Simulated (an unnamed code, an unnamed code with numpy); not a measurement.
# RbLuS2: photoexcited carriers and the lattice

Wanted: the softening of RbLuS2 under strong photoexcitation.

Calculated with the unnamed code; DFT PBEsol, scalar-relativistic, plane waves, PAW.

This is a report of a sequence of runs, with most program output left out.

**1. Set-up**

Symmetry: R-3m, No. 166, trigonal system. Conventional cell: a = 3.991 Å, b = 3.991 Å, c = 22.838 Å, α = 90.00°, β = 90.00°, γ = 120.00°. Rb has 6 S at 3.29 Å nearest. Nearest to Lu lie 6 S at 2.72 Å. Nearest to S lie 3 Lu at 2.72 Å and 3 Rb at 3.29 Å. Farther neighbours and most contacts between anions are not listed.

**2. Run at the given cell**

The cell keeps its given size, so that the results do not carry the functional's error in volume. The ions relax in it.

input.yaml

```yaml
crystal:
  lattice:
    - [1.9955, 1.152102, 7.612667]
    - [-1.9955, 1.152102, 7.612667]
    - [0.0, -2.304205, 7.612667]
  atoms:
    - { symbol: Rb, position: [1.0, 0.0, 0.0] }
    - { symbol: Lu, position: [0.5, 0.5, 0.5] }
    - { symbol: S, position: [0.2303, 0.2303, 0.2303] }
    - { symbol: S, position: [0.7697, 0.7697, 0.7697] }
kpoints:
  mp_grid: { grid: [9, 9, 9] }
hamiltonian:
  xc: pbesol
scf:
  occupations: { method: gaussian, width: 0.02 }
output:
  forces: true
  stress: true
  eigenvalues: true
  populations: true
  write_density: true
  write_potential: true
  elf: true
  volumetric_format: npy
relax:
  adjacent_minimum: "off"
  f_tol: 0.001
  max_steps: 60
```

Run with:

```sh
dft run input.yaml --threads 4 --pin off --max-ram 8192MiB --backend cpu --events-out ev --progress --plain --runs-dir out
```

The job ended after 23 s (4 threads of Arm Neoverse V2, shared host; peak memory 0.54 GiB).

Step by step:

```
step  energy less that of the first step (eV)  largest force component (eV/Å)
   1                                   0.0000                          0.1990
   2                                   0.0005                          0.2096
   3                                  -0.0047                          0.0014
   4                                  -0.0047                          0.0014
   5                                  -0.0047                          0.0000
```

Relaxation step 2 was tried and not accepted.

The run keeps the 12 symmetry operations that it works with, so distortions that break them were not tested.

The atoms that moved most (Å):

```
atom     dx     dy      dz  length
  S3  0.000  0.000  -0.023   0.023
  S4  0.000  0.000   0.023   0.023
```

Numbers from this step:

```yaml
free_energy: -19605.6657 eV
pressure: -1.717 GPa
energy_per_atom: -4901.4164 eV
volume_per_atom: 26.25 Å³
vbm_k: 0, 0, 0
cbm_k: 0.1111, -0.4444, -0.4444
gap_on_the_ground_state_mesh: 2.228 eV
direct_gap_on_the_ground_state_mesh: 2.960 eV
```

ELF in the ac plane of the conventional cell at fractional y = 0.000, with atoms of Rb and Lu and S within 0.2 Å of it. It is the smooth field of the valence electrons, not physical close to the nuclei.

Ten even steps from '0' (0.01) to '9' (0.84), each cell a mean:
```
78974100025898
22113466542112
00136788875200
22111122211112
88863100125788
36998510269984
99863100024789
21102456531012
00001344321000
00123444432100
11135788874211
99731234322589
87632355421468
00136788875210
00012233322100
00002455431000
33111345421123
99975200136899
36998410269984
88752100013678
11112233322111
00136889875200
43212355431234
57985100026996
```
Columns run along a (4.0 Å), rows up along c (22.8 Å), edges of the conventional cell, whose origin can differ from the input's. Atoms in or near the plane, at fractional coordinates: Rb at (0.00, 0.00), Lu at (0.00, 0.50), S at (0.00, 0.23), S at (0.00, 0.77).

Valence density in the ac plane of the conventional cell at fractional y = 0.000, with atoms of Rb and Lu and S within 0.2 Å of it. It is the smooth field of the valence electrons, not physical close to the nuclei.

Values in e/Å³, 24 rows by 14 columns, each cell a mean:
```
 2  1  1  0  0  0  0  0  0  0  0  1  1  2
 0  0  0  0  0  0  0  0  0  0  0  0  0  0
 0  0  0  0  0  0  0  0  0  0  0  0  0  0
 0  0  0  0  0  0  0  0  0  0  0  0  0  0
 1  1  1  0  0  0  0  0  0  0  0  0  1  1
 1  1  1  1  0  0  0  0  0  0  0  1  1  1
 1  0  0  0  0  0  0  0  0  0  0  0  0  1
 0  0  0  0  0  0  0  0  0  0  0  0  0  0
 0  0  0  0  0  0  0  0  0  0  0  0  0  0
 0  0  0  0  0  0  0  0  0  0  0  0  0  0
 0  0  0  0  0  0  0  0  0  0  0  0  0  0
21 12  3  1  0  0  0  0  0  0  0  1  6 16
13  8  2  1  0  0  0  0  0  0  0  1  4 10
 0  0  0  0  0  0  0  0  0  0  0  0  0  0
 0  0  0  0  0  0  0  0  0  0  0  0  0  0
 0  0  0  0  0  0  0  0  0  0  0  0  0  0
 0  0  0  0  0  0  0  0  0  0  0  0  0  0
 1  1  0  0  0  0  0  0  0  0  0  0  1  1
 1  1  1  1  0  0  0  0  0  0  0  1  1  1
 1  0  0  0  0  0  0  0  0  0  0  0  0  1
 0  0  0  0  0  0  0  0  0  0  0  0  0  0
 0  0  0  0  0  0  0  0  0  0  0  0  0  0
 0  0  0  0  0  0  0  0  0  0  0  0  0  0
 2  2  1  1  0  0  0  0  0  0  0  1  2  2
```
Columns run along a (4.0 Å), rows up along c (22.8 Å), edges of the conventional cell, whose origin can differ from the input's. Atoms in or near the plane, at fractional coordinates: Rb at (0.00, 0.00), Lu at (0.00, 0.50), S at (0.00, 0.23), S at (0.00, 0.77).

Electrostatic potential energy in the ac plane of the conventional cell at fractional y = 0.000, with atoms of Rb and Lu and S within 0.2 Å of it. With pseudopotentials it is smooth inside the atoms' cores, unlike the true potential.

Values in eV, 24 rows by 14 columns, each cell a mean:
```
-31 -27 -17   0   6   9  10  10   9   8   4  -7 -22 -29
  8   8   9  10  11  11  11  11  11  11  11  10   9   8
 12  12  12  11  10   9   8   8   8  10  11  11  12  12
 11  11  11   9   7   5   4   3   4   6   8  10  11  11
 -8  -4   2   7   8   6   5   4   5   7   8   6  -1  -6
-23 -28 -20   1   9  11  11  11  11  10   7  -7 -26 -27
  0   2   7  10  10  10  10  10  10  11  10   9   5   1
 10  10  10   9   8   6   5   5   6   7   8   9  10  10
 10  10  10   9   8   7   6   6   7   8   9   9  10  10
 11  11  11  11  11  11  10  10  10  11  11  11  11  11
  2   4   6   8  10  10   9   9   9  10   9   8   5   3
-38 -36 -28  -8   4   8  10  10   9   7   1 -17 -32 -37
-33 -30 -21  -4   5   8  10  10  10   7   2 -11 -25 -32
  6   7   8  10  10  10   9   9   9  10  10   9   8   6
 11  11  11  11  11  10  10  10  10  11  11  11  11  11
 10  10   9   9   8   6   5   5   6   7   8   9  10  10
 11  10  10   9   8   7   6   6   6   8   9  10  10  10
 -8  -4   3   9  11  11  11  11  11  11  10   7   0  -6
-23 -28 -20   1   9  10  10  10  10  10   7  -7 -26 -26
 -1   2   6   8   7   5   4   3   4   6   8   8   5   1
 12  11  11  10   8   6   5   4   5   7   9  10  11  12
 12  12  12  11  11  10   8   8   9  10  11  12  12  12
  5   6   8   9  10  11  11  11  11  11  10   9   7   6
-37 -34 -24  -3   5   8   9  10   9   7   3 -12 -29 -36
```
Columns run along a (4.0 Å; values clipped at the 3rd and 97th percentile), rows up along c (22.8 Å), edges of the conventional cell, whose origin can differ from the input's. Atoms in or near the plane, at fractional coordinates: Rb at (0.00, 0.00), Lu at (0.00, 0.50), S at (0.00, 0.23), S at (0.00, 0.77).

**3. Ground state, excited electrons 0 e/cell**

A self-consistent run at this geometry gives its density, potential and energy.

input.yaml

```yaml
crystal:
  lattice:
    - [1.9954998884, 1.1521022311, 7.6126670252]
    - [-1.9954998884, 1.1521022311, 7.6126670252]
    - [0.0, -2.3042049622, 7.6126669496]
  atoms:
    - { symbol: Rb, position: [1.0, 0.0, 0.0] }
    - { symbol: Lu, position: [0.5, 0.5, 0.5] }
    - { symbol: S, position: [0.2292711964, 0.2292711964, 0.2292711964] }
    - { symbol: S, position: [0.7707288036, 0.7707288036, 0.7707288036] }
kpoints:
  mp_grid: { grid: [12, 12, 12] }
hamiltonian:
  xc: pbesol
scf:
  occupations: { method: fermi_dirac, width: 0.1 }
  n_extra_bands: 10
output:
  forces: true
  stress: true
  eigenvalues: true
  populations: true
```

It took 12 s on 4 threads; peak memory 0.73 GiB.

Numbers from this step:

```
free energy                  : -19605.6658 eV
CBM k                        : 0, -0.5, -0.5
gap on the ground-state mesh : 2.198 eV
```

At this level the gap is 2.20 eV on the k-mesh of the self-consistent run, which can miss the band edges.

**4. Phonons, excited electrons 0 e/cell**

Small displacements give forces, and their differences give the force constants; the supercell sets the range that they can have.

Edit input.yaml of step 3 so:

```diff
@@ -18,5 +18,5 @@
 output:
-  forces: true
-  stress: true
   eigenvalues: true
-  populations: true
+phonons:
+  method: fd
+  supercell: [1, 1, 1]
```

Wall time 2.4 min (4 threads); peak memory 1.6 GiB.

This step gave:

| Item | Value |
| --- | --- |
| point group | -3m |

**5. Self-consistent run, excited carriers**

Edit input.yaml of step 4 so:

```diff
@@ -15,8 +15,8 @@
 scf:
-  occupations: { method: fermi_dirac, width: 0.1 }
+  occupations: { method: fermi_dirac, width: 0.1, conduction_electrons: 0.04 }
   n_extra_bands: 10
 output:
+  forces: true
+  stress: true
   eigenvalues: true
-phonons:
-  method: fd
-  supercell: [1, 1, 1]
+  populations: true
```

Elapsed: 15 s, on 4 threads; peak memory 0.72 GiB; 57 s of CPU time.

**6. Phonons, excited electrons 0.04 e/cell**

Edit input.yaml of step 5 so:

```diff
@@ -18,5 +18,5 @@
 output:
-  forces: true
-  stress: true
   eigenvalues: true
-  populations: true
+phonons:
+  method: fd
+  supercell: [1, 1, 1]
```

Elapsed: 2.4 min, on 4 threads; peak memory 1.6 GiB; 9.4 min of CPU time.

**7. Self-consistent run, excited carriers**

input.yaml, the sections that differ from step 6:

```yaml
scf:
  occupations: { method: fermi_dirac, width: 0.1, conduction_electrons: 0.16 }
  n_extra_bands: 10
output:
  forces: true
  stress: true
  eigenvalues: true
  populations: true
# crystal, kpoints, hamiltonian: as in step 6
# phonons: removed
```

Elapsed: 15 s, on 4 threads; peak memory 0.73 GiB; 60 s of CPU time.

**8. Phonons, excited electrons 0.16 e/cell**

Edit input.yaml of step 7 so:

```diff
@@ -18,5 +18,5 @@
 output:
-  forces: true
-  stress: true
   eigenvalues: true
-  populations: true
+phonons:
+  method: fd
+  supercell: [1, 1, 1]
```

It took 2.6 min on 4 threads; peak memory 1.6 GiB; 10 min of CPU time.

**9. Self-consistent run, excited carriers**

input.yaml, the sections that differ from step 8:

```yaml
scf:
  occupations: { method: fermi_dirac, width: 0.1, conduction_electrons: 0.4 }
  n_extra_bands: 10
output:
  forces: true
  stress: true
  eigenvalues: true
  populations: true
# crystal, kpoints, hamiltonian: as in step 8
# phonons: removed
```

Wall time 15 s (4 threads); peak memory 0.73 GiB.

**10. Phonons, excited electrons 0.4 e/cell**

Edit input.yaml of step 9 so:

```diff
@@ -18,5 +18,5 @@
 output:
-  forces: true
-  stress: true
   eigenvalues: true
-  populations: true
+phonons:
+  method: fd
+  supercell: [1, 1, 1]
```

Run time: 2.5 min. Hardware: 4 threads; peak memory 1.6 GiB; 10 min of CPU time.

**11. The series**

This step: DFT PBEsol, scalar-relativistic, plane waves, PAW (unnamed code with numpy post-processing).

At the cell of the ground state; adiabatic phonons, no LO-TO term. Series, by row:

```
x electrons a cell held in the conduction bands (e/cell)  carriers (cm^-3)  pressure change (GPa)  gap between the band sets (eV)  Fermi level - valence top (eV)  largest force component (eV/Å)  highest Γ mode (cm⁻¹)  lowest optical Γ mode (cm⁻¹)  lowest mode off Γ (cm⁻¹)
                                                       0                 0                      0                           2.197                               -                               0                  268.5                          65.5                         -
                                                    0.04           3.81e20                 -0.095                           2.218                               -                          0.0082                  266.9                          66.1                         -
                                                    0.16           1.52e21                 -0.333                           2.277                               -                          0.0232                    262                          67.5                         -
                                                     0.4           3.81e21                 -0.701                           2.389                               -                          0.0266                    252                          69.2                         -
```

The frequency by x electrons a cell held in the conduction bands:

```
x electrons a cell held in the conduction bands (e/cell)  highest Γ mode (cm⁻¹)  lowest optical Γ mode (cm⁻¹)
                                                   0.000                    268                          65.5
                                                   0.040                    267                          66.1
                                                   0.160                    262                          67.5
                                                   0.400                    252                          69.2
```

**12. What came out**

| Property | Result |
| --- | --- |
| x electrons a cell held in the conduction bands (e/cell), first and last | 0 and 0.4 |
| carriers (cm^-3), first and last | 0 and 3.81e21 |
| pressure change (GPa), first and last | 0 and -0.701 |
| gap between the band sets (eV), first and last | 2.197 and 2.389 |
| largest force component (eV/Å), first and last | 0 and 0.0266 |
| highest Γ mode (cm⁻¹), first and last | 268.5 and 252 |
| lowest optical Γ mode (cm⁻¹), first and last | 65.5 and 69.2 |

What this shows: With 0.4 excited electrons a cell the highest zone-centre frequency falls by 6.1 %. The highest zone-centre frequency goes from 268 to 252 cm⁻¹ at the last point. At the last point the carriers lower the mean pressure on the clamped cell by 0.7 GPa. Frequencies are ranked by size, not followed by pattern, so where modes cross a single mode can soften far more than these figures show. In the members of the series only the zone centre was solved for the phonons. The ions stay at their ground-state places. The gap column is the Kohn–Sham value and leaves out the change in screened exchange among the carriers. Electrons and holes keep separate Fermi levels, as after a light pulse and before recombination. Spin–orbit coupling is left out, which can shift and split bands of the heavier elements.

[Launcher and loader lines and one remark on files are left out of these logs.]

[Logs are printed without paths, hosts, clocks, repeated set-up lines and the standing remarks that a program may print on its own settings, such as how far it seeks lower states.]

[Hosts, paths, dates, database ids (printed as entryN), source tags and the programs' standing remarks are cut or masked in the printed files.]
